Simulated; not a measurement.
**CdPS3 (C2/m): the dielectric response by several routes**

Aim: the electronic dielectric constant of CdPS3 (C2/m) by perturbation theory, a sum over states and the RPA step of G0W0.

Main program and level: unnamed code; linear response on LDA, plane waves, PAW.

## 1. The starting structure

Symmetry: C2/m, No. 12, monoclinic system. Conventional cell: a = 6.112 Å, b = 10.588 Å, c = 6.714 Å, α = 90.00°, β = 107.34°, γ = 90.00°. Cd has 6 S at 2.67 to 2.68 Å nearest. Nearest to P lie 3 S at 2.03 Å and 1 P at 2.23 Å. Nearest to S lie 1 P at 2.03 Å and 2 Cd at 2.67 to 2.68 Å. Nearest to S lie 1 P at 2.03 Å and 2 Cd at 2.67 Å. Farther neighbours and most contacts between anions are not listed.

The structure was relaxed with LDA. The runs that relaxed it are not among those shown.

## 2. Response to a homogeneous field

The response to a uniform field gives ε∞, a yardstick for the screening that GW builds on its mesh.

This step: dielectric response by perturbation theory, LDA, plane waves, PAW; PAW set soft_1.

Contents of input.yaml:

```yaml
crystal:
  lattice:
    - [3.0560551965, -5.2941096503, -0.0068003025]
    - [3.0560551965, 5.2941096503, -0.0068003025]
    - [-1.9866538658, 0.0, 6.4138179339]
  atoms:
    - { symbol: Cd, position: [0.3322660722, 0.6677339278, 0.0] }
    - { symbol: Cd, position: [0.6677339278, 0.3322660722, 0.0] }
    - { symbol: P, position: [0.0566823479, 0.0566823479, 0.1739263278] }
    - { symbol: P, position: [0.9433176521, 0.9433176521, 0.8260736722] }
    - { symbol: S, position: [0.4036490254, 0.085201799, 0.2628025565] }
    - { symbol: S, position: [0.914798201, 0.5963509746, 0.7371974435] }
    - { symbol: S, position: [0.234917457, 0.234917457, 0.7408559568] }
    - { symbol: S, position: [0.765082543, 0.765082543, 0.2591440432] }
    - { symbol: S, position: [0.5963509746, 0.914798201, 0.7371974435] }
    - { symbol: S, position: [0.085201799, 0.4036490254, 0.2628025565] }
kpoints:
  mp_grid: { grid: [4, 4, 4] }
hamiltonian:
  xc: lda
  pseudopotentials: { kind: paw, paw: { folder: soft_1 }, xc_functional: pbe }
scf:
  occupations: { method: fixed }
dielectric: {}
```

Started as:

```bash
$ dft run input.yaml --threads 24 --pin off --max-ram 82944MiB --backend cuda --events-out ev --progress --plain --runs-dir out --devices 1 --max-vram 78GiB
```

Numbers of over 12 decimals in the logs are rounded to 6 here.

What it wrote:

```text
GPUs: using 1 of 1 available (devices: 1).
Engine: dft, aarch64-unknown-linux-gnu
Pseudopotentials: kind: paw
Pseudopotential: Cd, paw, valence charge 20, recommended cutoff 420 eV (normal), soft_1/Cd.paw
Pseudopotential: P, paw, valence charge 5, recommended cutoff 420 eV (normal), soft_1/P.paw
Pseudopotential: S, paw, valence charge 6, recommended cutoff 420 eV (normal), soft_1/S.paw
Functional definition: SPW92
  exchange = slater_x
  correlation = pw_c
concurrent solve slots: 18 of 24 are kept, ahead of what memory takes: no pass of the eigensolver takes more rounds on 18
[...]
Crystal: 10 atoms, lattice volume = 207.396 Å³
Basis set: ecut = 420 eV, 4025 PW (Γ), exchange–correlation on 90×90×90 points (8 copies of the dense FFT grid, shifted against one another)
Bands: 53, of which v1, the nominal top of the filled ones, is band 43 counted from 1 (42 counted from 0)
Symmetry: 4 space group operations
k-points: 36 of 64 (irreducible under 1 space group operation, time reversal used)
Non-local potential: Cd, projectors of the file, l = 0: 3, l = 1: 2, l = 2: 2, l = 3: 1
Non-local potential: P, projectors of the file, l = 0: 2, l = 1: 2, l = 2: 1
Non-local potential: S, projectors of the file, l = 0: 2, l = 1: 2, l = 2: 1
PAW form: soft (Blöchl's): semilocal exchange-correlation on the pseudo side does not see the compensation charge
PAW frozen core: Cd, regenerated for the run's functional, and the local potential with it (the file was generated under x = pbe(κ = 0.804, μ = 0.219515), c = pbe(β = 0.066725))
PAW frozen core: P, regenerated for the run's functional, and the local potential with it (the file was generated under x = pbe(κ = 0.804, μ = 0.219515), c = pbe(β = 0.066725))
PAW frozen core: S, regenerated for the run's functional, and the local potential with it (the file was generated under x = pbe(κ = 0.804, μ = 0.219515), c = pbe(β = 0.066725))
PAW one-centre angular grid: Cd, 590 points (default); XC on 64 Gauss nodes
PAW one-centre angular grid: P, 110 points (default); XC on 64 Gauss nodes
PAW one-centre angular grid: S, 110 points (default); XC on 64 Gauss nodes
Initial density: superposition of atomic densities (chi_scale 0.1, normalization cell, long waves kept (reshape's long-wave potential 0.20 eV rms))
Initial wavefunctions: pseudopotential atomic-orbital guess
[...]
Functional: x = slater, c = lda
SCF iter   1: F=—  HF=-22911.365598 eV  |F-HF|=—  |Δ(HF+E_count)|=         —  Δρ=4.82e-2  dr2=7.35e0  ethr=3.10e-3  ⟨swp⟩=6.1  Hψ=8429  notcnv=0  defer=272
preconditioner: auto → Resta (q_TF=auto, 2.356 Å⁻¹)  ε∞=4.7  [insulator: Δε(μ)=1.701 eV  Ē_g=11.155 eV  n_scr=42 (ndim 8)  ℏωp=21.6 eV  f_vac=0.014  ε∞_Penn≈4.7]
SCF iter   2: F=—  HF=-22909.427078 eV  |F-HF|=—  |Δ(HF+E_count)|=    1.94e0  Δρ=2.05e-2  dr2=1.05e0  ethr=3.10e-3  ⟨swp⟩=3.0  Hψ=4404  notcnv=0  defer=233
[...]
SCF iter  11: F=-22909.104116 eV  HF=-22909.104116 eV  |F-HF|=4.37e-11  |Δ(HF+E_count)|=  1.49e-10  Δρ=1.49e-7  dr2=6.41e-11  ethr=1.00e-12  ⟨swp⟩=14.6  Hψ=10682  notcnv=0
SCF 1 converged in 11 iterations: F = -22909.104116 eV  dr2 = 6.41e-11
  greatest PAW one-centre occupation: 1.001 electrons in one spin orbital (limit 2), on the Cd atom at site 1 (counted from 0), in its partial waves of l = 0
the response reads at least the filled bands of the reference SCF and the lowest empty band at each k-point, and that SCF's band table does not vouch for those bands. The notice of the band table in this run's record says why
[...]
NSCF: frozen V_eff on 1 k-points
[...]
NSCF: frozen V_eff on 1 k-points
[...]
NSCF: frozen V_eff on 1 k-points
[...]
DFPT response loops at Γ: preconditioner auto → Resta (q_TF=auto, 2.356 Å⁻¹)  ε∞=5.8 (no band partly filled); β = 1.00, the filter's whole step (`scf.mixing.beta` (0.50) is not read by the response loops at its default; to damp them type it under 1.00, their step now; it binds the ground state too); Broyden in place of MSR1
── the response to a field inside a basis, on 6×6×6 k-points: an SCF that follows is theirs, and a resumed run solves both again ──
[...]
Bands: 44, of which v1, the nominal top of the filled ones, is band 43 counted from 1 (42 counted from 0)
k-points: 63 of 216
[...]
Eigensolver: Dense (63 Hₖ)
SCF iter   1: F=—  HF=-22908.951915 eV  |F-HF|=—  |Δ(HF+E_count)|=         —  Δρ=4.64e-4  dr2=1.88e-4  ethr=1.00e-1
preconditioner: auto → Resta (q_TF=auto, 2.356 Å⁻¹)  ε∞=6.7  [insulator: Δε(μ)=1.956 eV  Ē_g=9.031 eV  n_scr=42 (ndim 8)  ℏωp=21.6 eV  f_vac=0.024  ε∞_Penn≈6.7]
SCF iter   2: F=—  HF=-22908.951868 eV  |F-HF|=—  |Δ(HF+E_count)|=   4.75e-5  Δρ=1.96e-4  dr2=2.90e-5  ethr=2.18e-7
SCF iter   3: F=—  HF=-22908.951870 eV  |F-HF|=—  |Δ(HF+E_count)|=   2.10e-6  Δρ=7.19e-5  dr2=5.15e-6  ethr=3.37e-8
SCF iter   4: F=—  HF=-22908.951870 eV  |F-HF|=—  |Δ(HF+E_count)|=   1.74e-7  Δρ=7.40e-6  dr2=1.85e-7  ethr=5.98e-9
SCF iter   5: F=-22908.951870 eV  HF=-22908.951870 eV  |F-HF|=1.43e-9  |Δ(HF+E_count)|=   1.29e-9  Δρ=2.38e-6  dr2=1.65e-8  ethr=2.15e-10
SCF 1 converged in 5 iterations: F = -22908.951870 eV  dr2 = 1.65e-8
  greatest PAW one-centre occupation: 1.000 electrons in one spin orbital (limit 2), on the Cd atom at site 1 (counted from 0), in its partial waves of l = 0
[...]
DFPT response loops at Γ: preconditioner auto → Resta (q_TF=auto, 2.356 Å⁻¹)  ε∞=5.5 (no band partly filled); β = 1.00, the filter's whole step (`scf.mixing.beta` (0.50) is not read by the response loops at its default; to damp them type it under 1.00, their step now; it binds the ground state too); Broyden in place of MSR1
SCF converged after 11 iterations
Free energy (F): -22909.104116 eV
Harris-Foulkes:  -22909.104116 eV  (|F-HF|=4.37e-11)
Internal energy: -22909.104116 eV  (E = F + TS)
E sigma→0 (E₀):  -22909.104116 eV
Fermi energy:    6.662912 eV
--- Per-component energies (eV) ---
  E_band       = -1031.496429
  E_kinetic    = 1663.804026
  E_local      = -10375.305192  (includes V_loc(G=0)·N_el)
  E_nonlocal   = 536.133183
  E_hartree    = 4677.564105
  E_xc         = -986.846090
  E_vxc        = -1014.965412  (∫ρ·V_xc dr)
  E_paw        = -12446.807282  (= ΣΔE_a)
  E_vpaw       = -1196.291960  (= ΣTr[D̂ρ^β])
  E_aug_tail   = 0.000545  (compensation charges beyond the density's cutoff)
  E_ewald      = -5980.334439
  E_core_change = 2.687028  (= ΣΔE_core)
  E_smearing   = -0.000000  (= −TS)
  E_closure    = -0.000000  (closes the sum)
  Σ components = -22909.104116   (vs F -22909.104116, Δ=0.00e0)
--- Band table (eV; the first three rows and the last of 36) ---
  k-point 0: bands = [... 39 lower, 5.4905, 5.6025, 6.1205, 6.1805, 8.4394, 9.7653, 9.9478, 10.1791, ... 6 higher]
  k-point 1: bands = [... 39 lower, 5.4766, 5.4975, 6.1870, 6.2059, 8.7424, 9.7096, 10.1741, 10.1829, ... 6 higher]
  k-point 2: bands = [... 39 lower, 5.4255, 5.5255, 6.2473, 6.2497, 9.0719, 9.4506, 10.0915, 10.2936, ... 6 higher]
  k-point 35: bands = [... 39 lower, 5.1960, 5.7763, 6.1040, 6.2998, 9.5447, 9.6628, 10.0219, 10.1470, ... 6 higher]
--- Dielectric response (ions clamped): 3 representative field directions + reference, inside a basis on a mesh of 216 k-points (Σ response iterations 15) ---
  ε∞ (high-frequency dielectric tensor):
        7.505046     0.000000    -0.058385
        0.000000     7.508619    -0.000000
       -0.058385    -0.000000     5.201898
  Born effective charges Z* (e; rows j = field, columns β = displacement):
    site 0:
         2.93704    0.00000   -0.02165
         0.00000    2.94954   -0.00000
         0.01635   -0.00000    1.45739
    site 1:
         2.93704    0.00000   -0.02165
         0.00000    2.94954   -0.00000
         0.01635   -0.00000    1.45739
    site 2:
         3.09444   -0.00000   -0.03909
         0.00000    3.07602   -0.00000
        -0.06814   -0.00000    0.75195
    site 3:
         3.09444   -0.00000   -0.03909
         0.00000    3.07602   -0.00000
        -0.06814   -0.00000    0.75195
    site 4:
        -1.67698    0.61187    0.02547
         0.58721   -2.35087   -0.01727
        -0.00747    0.02694   -0.71009
    site 5:
        -1.67698   -0.61187    0.02547
        -0.58721   -2.35087    0.01727
        -0.00747   -0.02694   -0.71009
    site 6:
        -2.67752    0.00000    0.00980
         0.00000   -1.32382   -0.00000
         0.06673   -0.00000   -0.78916
    site 7:
        -2.67752    0.00000    0.00980
         0.00000   -1.32382   -0.00000
         0.06673   -0.00000   -0.78916
    site 8:
        -1.67698    0.61187    0.02547
         0.58721   -2.35087   -0.01727
        -0.00747    0.02694   -0.71009
    site 9:
        -1.67698   -0.61187    0.02547
        -0.58721   -2.35087    0.01727
        -0.00747   -0.02694   -0.71009
  Z* charge neutrality: 1.937e-2 e pre-enforcement
  solved inside a basis spanned on kpoints, on 6×6×6 k-points, its susceptibility summed on 8×8×6: ε∞ is read to err by 3.3e-2, Z* by 3.4e-2 e (field_mesh: kpoints solves on kpoints); Z* is corrected for what the basis lacks
```

Wall time 13 s (1 × NVIDIA GB200 (shared by 2 runs) with 24 threads of Arm Neoverse V2, shared host); peak memory 3 GiB; 90 s of CPU time.

Numbers from this step:

```
stated error of ε∞ : 0.033
```

One over ε∞ averages 0.15, under the quarter of exact exchange in PBE0, which by this rule of thumb may open the gap too far.

High-frequency dielectric tensor:

```
 7.51  0.00 -0.06
 0.00  7.51  0.00
-0.06  0.00  5.20
```

Born effective charge (e), principal values of the symmetric part by kind of site:

```csv
atom,atoms with these values,low,middle,high,mean
Cd1,2,1.46,2.94,2.95,2.45
P3,2,0.75,3.08,3.10,2.31
S5,4,-2.70,-1.33,-0.71,-1.58
S7,2,-2.68,-1.32,-0.79,-1.60
```

In full for S5:

```
-1.68  0.61  0.03
 0.59 -2.35 -0.02
-0.01  0.03 -0.71
```

## 3. Independent-particle spectrum

The independent-particle spectrum shows where the oscillator strength lies, before excitons and local fields.

This step: independent-particle optics on LDA, plane waves, PAW; PAW set soft_1.

input.yaml: that of step 2 with these lines changed.

```diff
@@ -23,2 +23,4 @@
   occupations: { method: fixed }
-dielectric: {}
+  n_extra_bands: 142
+output:
+  optics: { e_range: [0, 25], de: 0.1, sigma: 0.2 }
```

What it wrote:

```text
[...]
GPUs: using 1 of 1 available (devices: 1).
[...]
Crystal: 10 atoms, lattice volume = 207.396 Å³
Basis set: ecut = 420 eV, 4025 PW (Γ)
Bands: 185, of which v1, the nominal top of the filled ones, is band 43 counted from 1 (42 counted from 0)
[... 1 set-up line as in the run before ...]
[...]
k-points: 24 of 64
[...]
SCF iter   1: F=—  HF=-22911.363094 eV  |F-HF|=—  |Δ(HF+E_count)|=         —  Δρ=4.81e-2  dr2=7.36e0  ethr=3.10e-3  ⟨swp⟩=4.0  Hψ=15567  notcnv=0  defer=3331
[...]
SCF iter   6: F=—  HF=-22909.103832 eV  |F-HF|=—  |Δ(HF+E_count)|=   8.38e-5  Δρ=1.60e-4  dr2=4.68e-5  ethr=9.26e-7  ⟨swp⟩=2.2  Hψ=2075  notcnv=0  defer=3265
[...]
SCF iter  11: F=—  HF=-22909.104114 eV  |F-HF|=—  |Δ(HF+E_count)|=   1.11e-9  Δρ=3.91e-7  dr2=3.01e-10  ethr=7.95e-12  ⟨swp⟩=2.2  Hψ=1870  notcnv=0  defer=3227
[...]
SCF iter  13: F=-22909.104114 eV  HF=-22909.104114 eV  |F-HF|=0.00e0  |Δ(HF+E_count)|=  2.18e-11  Δρ=2.79e-8  dr2=3.76e-12  ethr=1.00e-12  ⟨swp⟩=15.2  Hψ=37540  notcnv=0
SCF 1 converged in 13 iterations: F = -22909.104114 eV  dr2 = 3.76e-12
[...]
Optics k sum: 0 of 24 k-points
[...]
SCF converged after 13 iterations
[...]
k-point 2: bands = [... 39 lower, 5.4255, 5.5255, 6.2473, 6.2497, 9.0719, 9.4506, 10.0915, 10.2936, ... 15 higher]
  k-point 23: bands = [... 39 lower, 5.1960, 5.7763, 6.1040, 6.2998, 9.5447, 9.6628, 10.0219, 10.1470, ... 15 higher]
```

The job ended after 17 s (1 × NVIDIA GB200 (shared by 2 runs) with 24 threads; peak memory 4.1 GiB).

Numbers from this step:

| Quantity | Value |
| --- | --- |
| ε∞ without local fields (xx, yy, zz) | 8.421, 8.422, 6.774 |
| electrons in the f-sum (xx, yy, zz) | 60.19, 60.19, 59.89 |
| bands in the explicit sum (the static value is completed to all bands) | 185 |

The sum gives ε∞ = 8.42 and 6.77 without local fields.

The ε₂ has structure finer than the step of the table below, so its rows give means over 1 eV, whole bins alone (the curve runs from 0 to 25 eV). Peaks (eV: height): xx 3.9: 15.6; yy 3.9: 16.0; zz 5.4: 9.22, 6.6: 11.9.

Independent particles, no local fields, Gaussian width 0.2 eV. ε₂ against photon energy; means over each step:

```csv
photon energy (eV),xx,yy,zz
1,0,0,0
2,0.0390,0.0543,0.0112
3,3.70,3.39,1.75
4,13.5,13.7,5.80
5,9.31,9.73,8.78
6,10.0,10.0,8.22
7,8.26,8.16,9.28
8,6.19,6.01,6.43
9,3.77,3.76,4.37
10,2.95,3.03,3.26
11,2.28,2.26,2.55
12,1.51,1.51,1.57
13,1.10,1.10,1.56
14,0.985,0.985,1.25
15,0.666,0.664,0.933
16,0.589,0.587,0.806
17,0.430,0.427,0.657
18,0.384,0.396,0.499
19,0.363,0.344,0.378
20,0.304,0.294,0.290
21,0.242,0.249,0.262
22,0.228,0.221,0.243
23,0.234,0.240,0.231
24,0.184,0.182,0.188
```

Independent particles, no local fields, Gaussian width 0.2 eV. Loss function against photon energy; read off at these points:

```csv
photon energy (eV),xx,yy,zz
2.00,4.2e-6,1.0e-5,0
2.50,0.00204,0.00247,0.00129
3.00,0.0104,0.00947,0.0115
3.50,0.0274,0.0257,0.0333
4.00,0.0528,0.0511,0.0467
4.50,0.0863,0.0832,0.0543
5.00,0.0903,0.0891,0.0713
5.50,0.0932,0.0984,0.0914
6.00,0.0924,0.0946,0.100
6.50,0.102,0.0955,0.0774
7.00,0.123,0.127,0.111
7.50,0.135,0.128,0.147
8.00,0.145,0.151,0.143
8.50,0.142,0.150,0.153
9.00,0.189,0.194,0.198
9.50,0.230,0.234,0.223
10.00,0.248,0.236,0.246
10.50,0.259,0.256,0.277
11.00,0.259,0.265,0.301
11.50,0.298,0.295,0.298
12.00,0.372,0.373,0.398
12.50,0.393,0.392,0.571
13.00,0.488,0.497,0.544
13.50,0.628,0.623,0.526
14.00,0.592,0.578,0.524
14.50,0.691,0.691,0.758
15.00,0.883,0.865,0.843
15.50,1.16,1.16,0.931
16.00,1.25,1.24,1.09
16.50,1.49,1.49,1.12
17.00,2.00,2.04,1.24
17.50,2.40,2.40,1.63
18.00,2.65,2.48,1.86
18.20,2.72,2.62,1.95
18.50,2.62,2.72,2.22
19.00,2.48,2.69,2.61
19.50,2.64,2.77,3.17
19.60,2.67,2.75,3.24
19.70,2.67,2.69,3.24
20.00,2.40,2.31,2.75
20.50,2.34,2.21,2.40
21.00,1.87,1.95,2.12
21.50,1.47,1.50,1.67
22.00,1.21,1.16,1.42
22.50,1.09,1.06,1.24
23.00,1.04,1.04,1.17
23.50,0.988,1.05,0.996
24.00,0.732,0.731,0.774
24.50,0.633,0.628,0.678
25.00,0.610,0.602,0.634
```

Independent particles, no local fields, Gaussian width 0.2 eV. ε₁ against photon energy:

```csv
photon energy (eV),xx,yy,zz
0,8.39,8.39,6.74
1,8.74,8.74,6.95
2,10.2,10.2,7.77
3,15.7,15.5,10.7
4,7.44,7.64,9.47
5,4.16,3.89,6.72
6,1.52,1.83,4.60
7,-1.59,-1.24,-1.07
8,-2.18,-2.34,-0.393
9,-2.48,-2.31,-1.89
10,-1.75,-1.82,-1.59
11,-1.91,-1.86,-1.33
12,-1.33,-1.32,-1.24
13,-1.02,-1.00,-0.616
14,-0.824,-0.851,-0.916
15,-0.563,-0.576,-0.473
16,-0.353,-0.354,-0.325
17,-0.187,-0.174,-0.313
18,-0.0120,-0.0206,-0.136
19,0.115,0.0932,-0.0172
20,0.185,0.205,0.153
21,0.266,0.257,0.235
22,0.370,0.377,0.334
23,0.417,0.417,0.380
24,0.460,0.454,0.452
25,0.522,0.522,0.514
```

## 4. RPA screening from the G0W0 run

G0W0 replaces the xc potential by the self-energy, built once from these orbitals. Only a window of levels is corrected, while the sums run over the empty bands that the input names. This step takes PAW set soft_1 files.

This step: G0W0 on LDA, plane waves, PAW; PAW set soft_1.

input.yaml: that of step 3 with these lines changed.

```diff
@@ -17,3 +17,3 @@
 kpoints:
-  mp_grid: { grid: [4, 4, 4] }
+  mp_grid: { grid: [4, 4, 2] }
 hamiltonian:
@@ -23,4 +23,7 @@
   occupations: { method: fixed }
-  n_extra_bands: 142
-output:
-  optics: { e_range: [0, 25], de: 0.1, sigma: 0.2 }
+gw:
+  n_empty_bands: 865
+  ecut_chi: 150.0
+  qp_bands: [v3, c3]
+  qp_kpoints: band_edges
+  screening: { model: contour_deformation }
```

What it wrote:

```text
GPUs: using 1 of 1 available (devices: 1).
[...]
Crystal: 10 atoms, lattice volume = 207.396 Å³
Basis set: ecut = 420 eV, 4025 PW (Γ)
Bands: 53, of which v1, the nominal top of the filled ones, is band 43 counted from 1 (42 counted from 0)
[... 1 set-up line as in the run before ...]
[...]
k-points: 14 of 32
[...]
5    44      9.1266    -9.2188    -4.0957   -13.9023  0.7925     9.7180     9.7145  root
     5    45      9.4579    -8.1297    -4.1731   -12.8361  0.7836     9.9947     9.9912  root
[...]
13    43      6.2995   -19.2913     2.0906   -16.5480  0.7524     5.6402     5.6467  root
    13    44      9.5446    -9.6185    -4.3619   -14.6344  0.7867    10.2035    10.1986  root
    13    45      9.6633    -9.7596    -4.4400   -14.8490  0.7669    10.3190    10.3127  root
    13    46     10.0227    -9.8442    -4.5331   -15.0249  0.7618    10.6773    10.6703  root
[key lines of the parts left out:]
SCF converged after 9 iterations
```

Wall time 22 s (1 × NVIDIA GB200 (shared by 2 runs) with 24 threads); peak memory 3.6 GiB; 68 s of CPU time.

Numbers from this step:

| Property | Result |
| --- | --- |
| bands summed | 908 |
| RPA ε∞ on this mesh (eigenvalues) | 4.986, 7.268, 7.275 |
| plane waves in the screening matrix | 849 |
| G0W0 gap on the mesh | 3.010 eV |
| k of the valence top | -0.5, -0.5, 0 |
| k of the conduction bottom | 0, 0, 0 |
| starting gap on the mesh | 1.777 eV |
| least direct G0W0 gap on the computed points | 3.475 eV |

The gap on the mesh goes from 1.78 eV to 3.01 eV, a correction of +1.23 eV. Between the two edge states, bare exchange in place of the xc potential would open the gap by 7.35 eV, and correlation takes back 6.12 eV.

Mean over the mesh in bins of 0.25 1/Å. Static inverse dielectric function, diagonal against length of q+G:

```csv
length of q+G (Å⁻¹),"static inverse dielectric function, diagonal"
0.30,0.167
0.56,0.229
0.76,0.273
1.02,0.344
1.51,0.484
1.75,0.544
1.99,0.606
2.25,0.662
2.50,0.711
2.75,0.752
2.99,0.787
3.50,0.845
3.75,0.869
3.99,0.890
4.25,0.908
4.50,0.924
4.75,0.937
5.00,0.949
5.50,0.967
5.75,0.973
6.00,0.979
6.20,0.982
```

## 5. The values together

Times are wall times on 1 × NVIDIA GB200 (shared by 2 runs) with 24 threads of Arm Neoverse V2, shared host, good to a factor of about two.

```csv
method,mesh,"ε∞, low",middle,high,mean,time
perturbation theory (local fields and xc kernel),4×4×4 (response on 216 points),5.20,7.51,7.51,6.74,13 s
sum over states (no local fields),4×4×4,6.77,8.42,8.42,7.87,17 s
"RPA with local fields, on the GW mesh",4×4×2,4.99,7.27,7.27,6.51,22 s
```

## 6. What came out

```yaml
perturbation_theory_local_fields_and_xc_kernel: 5.20, 7.51, 7.51
sum_over_states_no_local_fields: 6.77, 8.42, 8.42
rpa_with_local_fields_on_the_gw_mesh: 4.99, 7.27, 7.27
```

What this shows: Mean Born effective charge: Cd1 2.45, P3 2.31, S5 -1.58, S7 -1.60 e. The ε₂ (xx) has its highest peak at 3.9 eV. The loss function (xx) has its highest peak at 18.2 eV. The sum without local fields gives 7.87 in the mean against 6.74 by perturbation theory; local fields lower ε∞ and the xc kernel gives part of it back, though the sum also carries the error of its own mesh. The RPA values on the 4×4×2 mesh average 0.97 times those of perturbation theory (means 6.51 and 6.74, which can hide unlike anisotropies). Without the xc kernel RPA should lie a little lower, as the mean does. LDA usually puts the gap too low, which tends to raise ε∞. Ions are clamped, so the lattice part of the static constant is not in these numbers.

[Paths, hosts, dates, memory and timing lines, banners, echoed tables and standing remarks are left out of the program output.]

[Logs are printed without paths, hosts, clocks, repeated set-up lines and the standing remarks that a program may print on its own settings, such as how far it seeks lower states.]

[Runs of the session that timed out or met a known fault of the program may be left out.]

[Cells called generated may have been cut or substituted from an entry of the Crystallography Open Database or the Materials Project.]

[Hosts, paths, dates, database ids (printed as entryN), source tags and the programs' standing remarks are cut or masked in the printed files.]
